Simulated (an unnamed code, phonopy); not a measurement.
Records of electronic-structure calculations.

## How CeO2 (Fm-3m) expands on warming

The structure is cubic, space group Fm-3m (No. 225). The conventional cell has a = 5.398 Å, b = 5.398 Å, c = 5.398 Å, α = 90.00°, β = 90.00°, γ = 90.00°. Ce has 8 O at 2.34 Å nearest. Nearest to O lie 4 Ce at 2.34 Å. Farther neighbours and most contacts between anions are not listed.

```
Ce O
1.0
     0.00000    2.69902    2.69902
     2.69902    0.00000    2.69902
     2.69902    2.69902    0.00000
Ce O
1 2
Cartesian
  0.0000 0.0000 0.0000
  1.3495 1.3495 1.3495
  4.0485 4.0485 4.0485
```

```
method                                           : DFT PBEsol, scalar-relativistic, plane waves, PAW
program                                          : the unnamed code and phonopy 4.10.0
settings of one run                              : cutoff 487.2 eV, 12×12×12 k-mesh, fixed occupations, highest temperature 1200 K, menu sort converge, 2×2×2 q-mesh
cost                                             : 4 runs, 12 min in all on 4 threads of Arm Neoverse V2, shared host (the runs of this entry)
notes                                            : The program’s warnings: phonon interpolation lacks quadrupole term and thermal expansion settings. Between 298.15 and 1200 K the bulk modulus falls by 39 % and the Grüneisen parameter grows; in this range the quasi-harmonic approximation, which lacks anharmonicity at fixed volume, tends to overshoot.
settings of these figures                        : PBEsol, 487.2 eV, k 12×12×12, q 2×2×2
volume expansion coefficient at 298 K            : 33.51 1e-6/K
C_P at 298 K                                     : 21.23 J/mol-atom/K
entropy at 298 K                                 : 21.75 J/mol-atom/K
isothermal bulk modulus at 298 K                 : 177.4 GPa
Grüneisen parameter at 298 K                     : 2.290
volume at 298 K                                  : 13.27 Å³/atom
principal linear expansion coefficients at 298 K : 11.17, 11.17, 11.17 1e-6/K
```

Near room temperature CeO2 expands by 33.5 × 10⁻⁶/K in volume by PBEsol, with C_P = 21.2 J/(mol K) per mole of atoms and B_T = 177 GPa. The q-mesh is coarse, and the expansion can converge slowly with it.

[Logs are printed without paths, hosts, clocks, repeated set-up lines and the standing remarks that a program may print on its own settings, such as how far it seeks lower states.]

[Hosts, paths, dates, database ids (printed as entryN), source tags and the programs' standing remarks are cut or masked in the printed files.]

[A step with changed settings may run another functional than the one named; its input shows which.]
